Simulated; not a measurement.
# H_i (bond centre, by P) (+1) in a 54-atom cell of BP (F-43m), part 3 of 3

Aim: the structure, spin and electronic states of H_i (bond centre, by P) in BP (F-43m) with charge +1. The model is a cell of 54 host atoms with 1 H put in.

Plane-wave PAW DFT, r2SCAN; relaxation and single points of a defect supercell at fixed charge in a uniform background.

So far. Step 3 (Single point on the relaxed structure): Under r2SCAN at the first k-point of a 2×2×2 shifted mesh, the highest filled state is spread over 53 of 55 atoms, and the lowest empty one, 1.43 eV above it, is spread over 15 of 55 atoms.

### Step 4. A twin run

Level of this step: plane-wave PAW DFT, r2SCAN; relaxation of a defect supercell at fixed charge, one choice changed.

The first relaxation is repeated from another random start, with a change in its input.

Input file qp1.try0/input.yaml:

```yaml
crystal:
  lattice:
    - [0.0, 2.26826757, 2.26826757]
    - [2.26826757, 0.0, 2.26826757]
    - [2.26826757, 2.26826757, 0.0]
  atoms:
    - { symbol: B, position: [0.0, 0.0, 0.0] }
    - { symbol: P, position: [0.75, 0.75, 0.75] }
  supercell: [3, 3, 3]
  defects: [{ interstitial: { symbol: H, position: [0.291667, 0.625, 0.625] } }]
total_charge: 1
basis:
  ecutwfc: 500
  xc_grid: 2
hamiltonian:
  xc: r2scan
kpoints:
  mp_grid: { grid: [2, 2, 2], shift: [0.5, 0.5, 0.5] }
scf:
  occupations: { method: fixed }
  max_iter: 60
output:
  forces: true
  charged_corrections:
    epsilon: 9.31
    static_epsilon: 9.42
    defect_position: [0.291667, 0.625, 0.625]
relax:
  f_tol: 0.02
  max_steps: 40
  random_displacement: { amplitude: 0.2, seed: 5927 }
```

Run with:

```console
$ dft run input.yaml --threads 4 --pin off --max-ram 7536MiB --backend cpu --events-out ev --progress --plain --runs-dir out
```

Numbers of over 12 decimals in the logs are rounded to 6 here.

What it wrote:

```text
[...]
Crystal: 55 atoms, lattice volume = 630.197 Å³
Basis set: ecut = 500 eV, 16049 PW (Γ), exchange–correlation on 144×144×144 points (8 copies of the dense FFT grid, shifted against one another)
Bands: 163, of which v1, the nominal top of the filled ones, is band 108 counted from 1 (107 counted from 0)
Symmetry: 1 space group operations
k-points: 4 of 8 (time reversal used)
[...]
SCF iter   1: F=—  HF=-24748.828248 eV  |F-HF|=—  |Δ(HF+E_count)|=         —  Δρ=8.52e-3  dr2=1.16e0  dr2_τ=3.85e0  ethr=1.77e-3  ⟨swp⟩=5.8  Hψ=2320  notcnv=0  defer=211
[...]
SCF iter   3: F=—  HF=-24749.386969 eV  |F-HF|=—  |Δ(HF+E_count)|=   3.02e-2  Δρ=1.33e-3  dr2=8.41e-3  dr2_τ=6.78e-4  ethr=9.19e-5  ⟨swp⟩=4.0  Hψ=912  notcnv=0  defer=104
automatic band count: iteration 3 solves 136 bands in place of 163: the levels show a gap, and the empty bands left out lie too high to hold charge; the band table lists the bands solved (type scf.n_extra_bands for more)
SCF iter   4: F=—  HF=-24749.387612 eV  |F-HF|=—  |Δ(HF+E_count)|=   6.44e-4  Δρ=2.97e-4  dr2=5.20e-4  dr2_τ=4.52e-5  ethr=3.89e-6  ⟨swp⟩=2.2  Hψ=985  notcnv=0  defer=104
[...]
SCF iter   6: F=-24749.387737 eV  HF=-24749.387737 eV  |F-HF|=1.71e-7  |Δ(HF+E_count)|=   1.33e-5  Δρ=1.87e-5  dr2=2.38e-6  dr2_τ=1.40e-7  ethr=4.63e-9  ⟨swp⟩=5.2  Hψ=1864  notcnv=0
SCF 1 converged in 6 iterations: F = -24749.387737 eV  dr2 = 2.38e-6
[...]
relax step   1: F+E_penalty+E_count = -24749.38773701 eV  Δ(F+E_penalty+E_count) = +0.000e0 eV  max|allowed force component| = 8.246e0 eV/Å  Δτ_max = 0.0000 Å  (6 SCF iters, dr2 threshold 1.00e-5 eV, accepted)
[...]
relax step   2: F+E_penalty+E_count = -24768.03892688 eV  Δ(F+E_penalty+E_count) = -1.865e1 eV  max|allowed force component| = 4.356e0 eV/Å  Δτ_max = 0.1949 Å  (6 SCF iters, dr2 threshold 1.00e-4 eV, accepted)
[...]
relax step   5: F+E_penalty+E_count = -24773.96123168 eV  Δ(F+E_penalty+E_count) = -1.743e-2 eV  max|allowed force component| = 5.839e-2 eV/Å  Δτ_max = 0.1769 Å  (5 SCF iters, dr2 threshold 7.31e-6 eV, accepted)
[...]
relax step   8: F+E_penalty+E_count = -24773.96354241 eV  Δ(F+E_penalty+E_count) = -9.466e-5 eV  max|allowed force component| = 1.792e-2 eV/Å  Δτ_max = 0.0332 Å  (5 SCF iters, accepted)
NSCF: frozen V_eff on 4 k-points
[...]
SCF 9 converged in 2 iterations: F = -24773.963542 eV  dr2 = 1.12e-9
[...]
SCF converged after 2 iterations
Free energy (F): -24773.963542 eV
[...]
Internal energy: -24773.963542 eV  (E = F + TS)
E sigma→0 (E₀):  -24773.963542 eV
Fermi energy:    9.005796 eV
[...]
--- Forces (eV/Å), atoms counted from 1 ---
  atom   1  B      0.00077723    -0.00017606     0.00111257
  atom   2  P      0.00440489     0.00214712     0.00259633
  [... 7 atoms left out ...]
  atom  10  P      0.00125212     0.01596638     0.01193528
  [... 1 atom left out ...]
  atom  12  P     -0.00005788     0.00263153     0.00087391
  [... 3 atoms left out ...]
  atom  16  P     -0.00256693    -0.00042588    -0.00078626
  atom  17  B     -0.00167586    -0.00752427    -0.00501109
  [... 10 atoms left out ...]
  atom  28  P      0.00409162     0.00403981     0.00342408
  atom  29  B      0.00320448     0.00173244     0.00302571
  [... 3 atoms left out ...]
  atom  33  B      0.00210216    -0.00139046    -0.00001797
  [... 1 atom left out ...]
  atom  35  B     -0.01794775    -0.00052389    -0.00720866
  [... 15 atoms left out ...]
  atom  51  B     -0.00157063    -0.00218528     0.00152701
  [... 3 atoms left out ...]
  atom  55  H      0.01264219    -0.01452085    -0.00449256
  max |Σ_I F_I| component: 3.99e-3 eV/Å
--- Charged-cell corrections in eV (Makov–Payne, q = +1.000 e, ε = 9.420) ---
[...]
E_corr1          = +0.257485  (monopole, q²α_M/2εL)
[...]
--- Band table (eV) ---
[...]
[... further k-points left out ...]
--- Relaxed structure (8 steps of the walk, 8 accepted, 0 SCFs on fresh bases) ---
  F+E_penalty+E_count = -24773.96354241 eV   max|allowed force component| = 1.792e-2 eV/Å
  atoms:
    - { symbol: B, position: [-0.000915, -0.001086, 0.000646] }
    - { symbol: P, position: [0.248612, 0.248052, 0.249450] }
    [... 7 atoms left out ...]
    - { symbol: P, position: [0.236198, 0.570006, 0.571504] }
    [... 1 atom left out ...]
    - { symbol: P, position: [0.248262, 0.581040, 0.922395] }
    [... 3 atoms left out ...]
    - { symbol: P, position: [0.248104, 0.919952, 0.582107] }
    - { symbol: B, position: [-0.004905, 0.668130, 0.670110] }
    [... 10 atoms left out ...]
    - { symbol: P, position: [0.592079, 0.583097, 0.584651] }
    - { symbol: B, position: [0.331337, 0.325475, 0.666997] }
    [... 3 atoms left out ...]
    - { symbol: B, position: [0.331839, 0.665825, 0.327954] }
    [... 1 atom left out ...]
    - { symbol: B, position: [0.344063, 0.677647, 0.679582] }
    [... 15 atoms left out ...]
    - { symbol: B, position: [0.664891, 0.666687, 0.334829] }
    [... 3 atoms left out ...]
    - { symbol: H, position: [0.359043, 0.586832, 0.607380] }
```

The job ended after 3.2 min (4 threads of Arm Neoverse V1, shared host; peak memory 2.7 GiB).

The change under test: another random start. Keys that steer the run, such as step limits, occupations and the start, can differ too, as the input shows.

Step by step:

| step | energy less that of the first step (eV) | largest force component (eV/Å) |
| --- | --- | --- |
| 1 | 0.0000 | 8.2455 |
| 2 | -18.6512 | 4.3559 |
| 3 | -24.2345 | 1.1104 |
| 4 | -24.5561 | 0.3353 |
| 5 | -24.5735 | 0.0584 |
| 6 | -24.5751 | 0.0496 |
| 7 | -24.5757 | 0.0169 |
| 8 | -24.5758 | 0.0179 |

The atoms that moved most (Å, from the sites as typed, ahead of the random displacement, the mean shift of all atoms taken out):

| atom | dx | dy | dz | length |
| --- | --- | --- | --- | --- |
| H55 | -0.369 | 0.335 | 0.209 | 0.540 |
| P10 | -0.161 | -0.178 | -0.174 | 0.297 |
| B35 | 0.173 | 0.157 | 0.158 | 0.282 |
| P28 | 0.018 | 0.065 | 0.068 | 0.096 |
| B29 | -0.041 | -0.015 | -0.057 | 0.072 |
| B53 | 0.035 | 0.037 | 0.038 | 0.063 |
| B33 | -0.032 | -0.051 | -0.006 | 0.060 |
| P4 | -0.029 | -0.022 | -0.036 | 0.051 |

With the change (another random start) the relaxation ends 0.000 eV above the first, level with it.

### Step 5. Results

```json
{
  "charge": "+1",
  "total moment": "none, the run has no spin polarisation",
  "energy gained in the first finished relaxation of this state as set up": "7.40 eV, from the start as set up",
  "largest displacement from the places given at the start": "0.54 Å",
  "neighbours of H55": "B 1.28, P 1.48, P 2.12, B 2.45, B 2.47, P 2.69, P 2.70 Å",
  "correction by place-levels, image charge and alignment (r2SCAN)": "0.28 eV",
  "highest filled state at the first k-point": "spread over 53 of 55 atoms",
  "lowest empty state at the first k-point": "1.43 eV above it, spread over 15 of 55 atoms"
}
```

In words: At charge +1 the cell relaxes by 7.40 eV from its start (a figure that depends in part on that start) in its first finished relaxation; after the last one (r2SCAN) atoms stand up to 0.54 Å from the places given at the start; at the first k-point the highest filled state is spread over 53 of 55 atoms and the lowest empty one lies 1.43 eV above it. place-levels (r2SCAN) holds charge +1 at 0 μB, and puts (+1/0) at 0.71 eV above the valence top, with a gap of 1.41 eV. The energy fell by 7.402 eV from the randomly displaced start; against the sites as typed, H55 ends farthest off, by 0.54 Å, once the mean shift is taken out. Against a neutral run at the same places, place-levels reads the difference in charge as narrow (1.36 Å where it is widest against the cell, wide from 1.36 Å); the carrier so read can be that of either run. With the change (another random start) the relaxation ends 0.000 eV above the first, level with it. Keep in mind: r2SCAN makes the gap too small and tends to spread out bound carriers.

[Logs are printed without paths, hosts, clocks, repeated set-up lines and the standing remarks that a program may print on its own settings, such as how far it seeks lower states.]

[Hosts, paths, dates, database ids (printed as entryN), source tags and the programs' standing remarks are cut or masked in the printed files.]

[A defect's name tells the site on which it was built; relaxed atoms can leave that site.]

[For some hosts the program warned that the k-mesh of the response run may be too coarse for force constants and the static dielectric constant; such warnings are not shown here.]
